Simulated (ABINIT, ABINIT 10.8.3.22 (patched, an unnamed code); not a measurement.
# A GW run on BN (Qingsongite) in ABINIT, with inputs changed

Aim: change inputs of a GW run on BN (Qingsongite) and see what moves.

Main program and level: ABINIT 10.8.3.22 (patched build); LDA and many-body steps on it, plane waves.

## 1. Set-up

It takes space group F-43m (No. 216, cubic). Conventional cell: a = 3.615 Å, b = 3.615 Å, c = 3.615 Å, α = 90.00°, β = 90.00°, γ = 90.00°. Nearest to B lie 4 N at 1.57 Å. Nearest to N lie 4 B at 1.57 Å. Farther neighbours and most contacts between anions are not listed.

The cell and positions come from the Crystallography Open Database and are kept as given unless a step says otherwise.

## 2. Screening, 6×6×6 mesh, 34 bands, screening to 141.5 eV

This step: ABINIT 10.8.3.22 (patched build); RPA screening on LDA, plane waves, norm-conserving pseudopotentials.

The RPA dielectric matrix is built and inverted for each q.

run.abi reads:

```
acell 3*1.0 Angstrom
rprim 
  -0.000000000000 1.807500000000 1.807500000000
  1.807500000000 0.000000000000 1.807500000000
  1.807500000000 1.807500000000 -0.000000000000
ntypat 2
znucl 5 7
natom 2
typat 1 2
xred 
  0.000000000000 0.000000000000 0.000000000000
  0.250000000000 0.250000000000 0.250000000000
pp_dirpath "pseudos"
pseudos "B.upf, N.upf"
ecut 36
ngkpt 6 6 6
nshiftk 1
shiftk 0 0 0
kptopt 1
chksymbreak 0
istwfk *1
occopt 1
irdwfk 1
optdriver 3
nband 34
ecuteps 5.2
inclvkb 2
awtr 1
symchi 1
indata_prefix "in"
outdata_prefix "out"
tmpdata_prefix "tmp"
```

Started as:

```bash
> abinit run.abi > log
```

The program printed:

```text
.Version 10.8.3.22 of ABINIT. v10.8.2 released Aug 2026.

 Symmetries : space group F-4 3 m (#216); Bravais cF (face-center cubic)
[... echo of the input left out ...]
== DATASET  1 ==================================================================
-   mpi_nproc: 1, omp_nthreads: -1 (-1 if OMP is not activated)

--- !DatasetInfo
iteration_state: {dtset: 1, }
dimensions: {natom: 2, nkpt: 16, mband: 34, nsppol: 1, nspinor: 1, nspden: 1, mpw: 869, }
cutoff_energies: {ecut:  36.0, pawecutdg:  -1.0, }
electrons: {nelect:   8.00000000E+00, charge:   0.00000000E+00, occopt:   1.00000000E+00, tsmear:   1.00000000E-02, }

 SCREENING: Calculation of the susceptibility and dielectric matrices

 Based on a program developped by R.W. Godby, V. Olevano, G. Onida, and L. Reining.
 Incorporated in ABINIT by V. Olevano, G.-M. Rignanese, and M. Torrent.
.Using double precision arithmetic ; gwpc =  8

[... cell and pseudopotentials left out ...]
--------------------------------------------------------------------------------

 ==== K-mesh for the wavefunctions ====
 Number of points in the irreducible wedge :    16
[... list of points left out ...]
 Together with 24 symmetry operations and time-reversal symmetry
 yields   216 points in the full Brillouin Zone.

 ==== Q-mesh for the screening function ====
 Number of points in the irreducible wedge :    16
[... list of points left out ...]
 Together with 24 symmetry operations and time-reversal symmetry
 yields   216 points in the full Brillouin Zone.

 setmesh: FFT mesh size selected  =    18x   18x   18
          total number of points  =         5832

 vcoul_init : cutoff-mode = AUXILIARY_FUNCTION
 q-points for optical limit:   1
     1)      0.000010    0.000020    0.000030

- screening: taking advantage of time-reversal symmetry
- Maximum band index for partially occupied states nbvw = 4
- Remaining bands to be divided among processors   nbcw = 30
- Number of bands treated by each node ~30

 Number of electrons calculated from density =    8.0000; Expected =    8.0000
 average of density, n =  0.100376
 r_s =    1.3348
 omega_plasma =   30.5612 [eV]

 calculating chi0 at frequencies [eV] :
  1    0.000000E+00    0.000000E+00
  2    0.000000E+00    3.056116E+01

--------------------------------------------------------------------------------
  q-point number  1        q = ( 0.000000, 0.000000, 0.000000) [r.l.u.]
--------------------------------------------------------------------------------
[... chi0 elements left out ...]
 For q-point:  0.000010 0.000020 0.000030
  dielectric constant =   4.4430
  dielectric constant without local fields =   4.7882

  Average fulfillment of the sum rule on Im[epsilon] for q-point    1 :     69.95  [%]
[... wings left out ...]
  q-point number  2        q = ( 0.166667, 0.000000, 0.000000) [r.l.u.]
--------------------------------------------------------------------------------
[... chi0 elements left out ...]
  Average fulfillment of the sum rule on Im[epsilon] for q-point    2 :     90.67  [%]

 [... 14 further q-points ...]
```

It took 14 s on 1 MPI rank of Arm Neoverse V1, shared host; peak memory 0.11 GiB.

Numbers from this step:

```yaml
eps_infinity_with_local_fields_on_this_mesh_along_the_program_s_q_direction: 4.443
the_same_without_local_fields: 4.788
plasma_frequency: 30.56 eV
plane_waves_in_the_screening_matrix: 59
```

Local fields lower ε∞ by 7 %. On a Γ-centred mesh this coarse the value itself is usually too large, while a short band sum pulls it down.

## 3. Base

The self-energy is evaluated for the states that the input lists, and the levels follow from it, in one-shot runs by the linearised quasiparticle equation.

This step: G0W0 on LDA, plane waves, norm-conserving pseudopotentials.

run.abi: that of step 2 with these lines changed.

```diff
@@ -23,8 +23,17 @@
 irdwfk 1
-optdriver 3
+optdriver 4
 nband 34
+gwcalctyp 0
+ecutsigx 36
+symsigma 1
+nkptgw 2
+kptgw 
+  0.0000000000 0.0000000000 0.0000000000
+  0.5000000000 0.5000000000 0.0000000000
+bdgw 
+  2 7
+  3 6
 ecuteps 5.2
-inclvkb 2
-awtr 1
-symchi 1
+irdscr 1
+ppmodel 1
 indata_prefix "in"
```

Started as:

```bash
> abinit run.abi > log
```

The program printed:

```text
.Version 10.8.3.22 of ABINIT. v10.8.2 released Aug 2026.

 Symmetries : space group F-4 3 m (#216); Bravais cF (face-center cubic)
[... echo of the input left out ...]
== DATASET  1 ==================================================================
-   mpi_nproc: 1, omp_nthreads: -1 (-1 if OMP is not activated)

--- !DatasetInfo
iteration_state: {dtset: 1, }
dimensions: {natom: 2, nkpt: 16, mband: 34, nsppol: 1, nspinor: 1, nspden: 1, mpw: 869, }
cutoff_energies: {ecut:  36.0, pawecutdg:  -1.0, }
electrons: {nelect:   8.00000000E+00, charge:   0.00000000E+00, occopt:   1.00000000E+00, tsmear:   1.00000000E-02, }

 SIGMA: Calculation of the GW corrections

 Based on a program developped by R.W. Godby, V. Olevano, G. Onida, and L. Reining.
 Incorporated in ABINIT by V. Olevano, G.-M. Rignanese, and M. Torrent.
.Using double precision arithmetic ; gwpc =  8

[... cell and pseudopotentials left out ...]
--------------------------------------------------------------------------------

 ==== K-mesh for the wavefunctions ====
 Number of points in the irreducible wedge :    16
[... list of points left out ...]
 Together with 24 symmetry operations and time-reversal symmetry
 yields   216 points in the full Brillouin Zone.

 ==== Q-mesh for screening function ====
 Number of points in the irreducible wedge :    16
[... list of points left out ...]
 Together with 24 symmetry operations and time-reversal symmetry
 yields   216 points in the full Brillouin Zone.

 vcoul_init : cutoff-mode = AUXILIARY_FUNCTION
 q-points for optical limit:   1
     1)      0.000010    0.000020    0.000030
 setmesh: FFT mesh size selected  =    25x   25x   25
          total number of points  =        15625

 Number of electrons calculated from density =    8.0000; Expected =    8.0000
 average of density, n =  0.100376
 r_s =    1.3348
 omega_plasma =   30.5612 [eV]

 === KS Band Gaps ===
  >>>> For spin  1
   Minimum direct gap =   8.7475 [eV], located at k-point      :   0.0000  0.0000  0.0000
   Fundamental gap    =   4.4200 [eV], Top of valence bands at :   0.0000  0.0000  0.0000
                                       Bottom of conduction at :   0.5000  0.5000  0.0000
 SIGMA fundamental parameters:
 PLASMON POLE MODEL  1
 number of plane-waves for SigmaX                  869
 number of plane-waves for SigmaC and W             59
 number of plane-waves for wavefunctions           869
 number of bands                                    34
 number of independent spin polarizations            1
 number of spinorial components                      1
 number of k-points in IBZ                          16
 number of q-points in IBZ                          16
 number of symmetry operations                      24
 number of k-points in BZ                          216
 number of q-points in BZ                          216
 number of frequencies for dSigma/dE                 9
 frequency step for dSigma/dE [eV]                0.25
 number of omega for Sigma on real axis              0
 max omega for Sigma on real axis  [eV]           0.00
 zcut for avoiding poles [eV]                     0.10

 EPSILON^-1 parameters (SCR file):
 dimension of the eps^-1 matrix on file             59
 dimension of the eps^-1 matrix used                59
 number of plane-waves for wavefunctions           869
 number of bands                                    34
 number of q-points in IBZ                          16
 number of frequencies                               2
 number of real frequencies                          1
 number of imag frequencies                          1

 matrix elements of self-energy operator (all in [eV])

 Perturbative Calculation

--- !SelfEnergy_ee
iteration_state: {dtset: 1, }
kpoint     : [   0.000,    0.000,    0.000, ]
spin       : 1
KS_gap     :    8.748
QP_gap     :   10.879
Delta_QP_KS:    2.132
data: !SigmaeeData |
     Band     E0 <VxcDFT>   SigX SigC(E0)      Z dSigC/dE  Sig(E)    E-E0       E
        2   8.006 -18.334 -22.055   2.904   0.829  -0.207 -19.011  -0.677   7.329
        3   8.006 -18.334 -22.055   2.904   0.829  -0.207 -19.011  -0.677   7.329
        4   8.006 -18.334 -22.055   2.904   0.829  -0.207 -19.011  -0.677   7.329
        5  16.753 -13.840  -7.141  -4.973   0.843  -0.186 -12.385   1.455  18.209
        6  16.753 -13.840  -7.141  -4.973   0.843  -0.186 -12.385   1.455  18.209
        7  16.753 -13.840  -7.141  -4.973   0.843  -0.186 -12.385   1.455  18.209

--- !SelfEnergy_ee
iteration_state: {dtset: 1, }
kpoint     : [   0.500,    0.500,    0.000, ]
spin       : 1
KS_gap     :    9.351
QP_gap     :   11.476
Delta_QP_KS:    2.126
data: !SigmaeeData |
     Band     E0 <VxcDFT>   SigX SigC(E0)      Z dSigC/dE  Sig(E)    E-E0       E
        3   3.075 -16.416 -21.623   3.829   0.818  -0.222 -17.543  -1.127   1.948
        4   3.075 -16.416 -21.623   3.829   0.818  -0.222 -17.543  -1.127   1.948
        5  12.426 -12.866  -7.423  -4.274   0.854  -0.171 -11.867   0.999  13.425
        6  17.261 -12.887  -6.730  -4.842   0.851  -0.175 -11.768   1.119  18.379

== END DATASET(S) ==============================================================
================================================================================

 -outvars: echo values of variables after computation  --------
           etotal      0.0000000000E+00
            nband          34
             nkpt          16
          spgroup         216
 [... the other variables as echoed above ...]

 Calculation completed.
```

The job ended after 3.3 s (1 MPI rank; peak memory 0.11 GiB).

This step gave:

```yaml
g0w0_gap_on_the_points_computed: 6.096 eV
starting_gap_on_the_mesh: 4.420 eV
k_of_the_valence_top: 0, 0, 0
k_of_the_conduction_bottom: 0.5, 0.5, 0
z_at_the_valence_top: 0.829
z_at_the_conduction_bottom: 0.854
least_direct_g0w0_gap_on_the_computed_points: 10.88 eV
```

The gap on the mesh goes from 4.42 eV to 6.10 eV, a correction of +1.68 eV.

## 4. A keyword of another program

run.abi: that of step 3 with these lines changed.

```diff
@@ -38,2 +38,3 @@
 ppmodel 1
+ecut_chi 100
 indata_prefix "in"
```

Started as:

```bash
> abinit run.abi > log
```

The program printed:

```text
.Version 10.8.3.22 of ABINIT. v10.8.2 released Aug 2026.

 Symmetries : space group F-4 3 m (#216); Bravais cF (face-center cubic)
================================================================================
 Values of the parameters that define the memory need of the present run
     intxc =       0    ionmov =       0      iscf =       7    lmnmax =       4
     lnmax =       4     mgfft =      30  mpssoang =       2    mqgrid =    3001
     natom =       2  nloc_mem =       1    nspden =       1   nspinor =       1
    nsppol =       1      nsym =      24    n1xccc =    2501    ntypat =       2
    occopt =       1   xclevel =       1
-    mband =          34        mffmem =           1         mkmem =          16
       mpw =         869          nfft =       27000          nkpt =          16
================================================================================
  Rough estimation (10% accuracy) of disk space for files :
================================================================================

--------------------------------------------------------------------------------
------------- Echo of variables that govern the present computation ------------
--------------------------------------------------------------------------------
 -outvars: echo values of preprocessed input variables --------
            acell      1.8897261259E+00  1.8897261259E+00  1.8897261259E+00 Bohr

             bdgw           2       7       3       6
      chksymbreak           0
             ecut      3.60000000E+01 Hartree
          ecuteps      5.20000000E+00 Hartree
         ecutsigx      3.60000000E+01 Hartree
          ecutwfn      3.60000000E+01 Hartree
-          fftalg         112
           irdscr           1
           irdwfk           1

[...]
kptgw      0.00000000E+00  0.00000000E+00  0.00000000E+00
[...]
kptrlatt        6    0    0      0    6    0      0    0    6
          kptrlen      2.89830057E+01
P           mkmem          16
            natom           2
            nband          34
            ngfft          30      30      30
             nkpt          16
           nkptgw           2
           npweps          59
          npwsigx         869
           npwwfn         869
             nsym          24
           ntypat           2
              occ      2.000000  2.000000  2.000000  2.000000  0.000000  0.000000
                       0.000000  0.000000  0.000000  0.000000  0.000000  0.000000
                       0.000000  0.000000  0.000000  0.000000  0.000000  0.000000
                       0.000000  0.000000  0.000000  0.000000  0.000000  0.000000
                       0.000000  0.000000  0.000000  0.000000  0.000000  0.000000
                       0.000000  0.000000  0.000000  0.000000
        optdriver           4
            rprim     -0.0000000000E+00  1.8075000000E+00  1.8075000000E+00
[...]
1.8075000000E+00  1.8075000000E+00 -0.0000000000E+00
          spgroup         216

             xred      0.0000000000E+00  0.0000000000E+00  0.0000000000E+00
                       2.5000000000E-01  2.5000000000E-01  2.5000000000E-01
            znucl        5.00000    7.00000

================================================================================

 chkinp: Checking input parameters for consistency.

--- !ERROR
message: |
    Found token: `ECUT_CHI` in the input file.
    This name is not one of the registered input variable names (see
    Action: check your input file. Perhaps you mistyped the input variable,
    or specified "img", although this was not permitted for this input variable.

--- from the log ---
Found token: `ECUT_CHI` in the input file.
    This name is not one of the registered input variable names (see
    Action: check your input file. Perhaps you mistyped the input variable,
    or specified "img", although this was not permitted for this input variable.
```

Elapsed: 0.18 s, on 1 MPI rank; peak memory 0.05 GiB.

The run stopped with an error after 0.18 s.

The program's words: Found token: `ECUT_CHI` in the input file. This name is not one of the registered input variable names (see Action: check your input file. Perhaps you mistyped the input variable, or specified "img", although this was not permitted for this input variable.

The fault put into this input: a keyword of another program.

## 5. Side by side

Times are wall times on 1 MPI rank of Arm Neoverse V1, shared host, good to a factor of about two. A run's time includes the screening step that it read.

```
 run   mesh  bands  screening cutoff (eV)  DFT gap (eV)  gap on the mesh (eV)  direct (eV)  ε∞ used  time
base  6×6×6     34                  141.5         4.420                 6.096       10.880     4.44  17 s
```

## 6. Summary of results

```yaml
base: 6.096 eV
known_limits: not at the basis limit; coarse k mesh
```

In words: Bands and cutoff are finite, so the gap is not at the basis limit. The miss can reach some tenths of an eV and take either sign; the mesh is an error of its own. In the G0W0 run levels were corrected at 2 k points alone, so a gap called «on the mesh» is the least over those, and an edge elsewhere would be missed. The 6×6×6 mesh is coarse for this cell, which bears on the long-range parts of exchange and screening.

[Paths, hosts, dates, memory and timing lines, banners, echoed tables and standing remarks are left out of the program output.]

[Logs are printed without paths, hosts, clocks, repeated set-up lines and the standing remarks that a program may print on its own settings, such as how far it seeks lower states.]

[Runs of the session that timed out or met a known fault of the program may be left out.]

[Hosts, paths, dates, database ids (printed as entryN), source tags and the programs' standing remarks are cut or masked in the printed files.]

[G0W0 gaps are taken among the corrected bands and points alone; a level outside them can change the order at an edge.]

[Where the unnamed code stands beside ABINIT at settings called matched, ABINIT's density can come from a denser mesh and the files from another edition; pairs whose starting gaps differed by over 0.03 eV were left out, so agreement reads better than it is.]
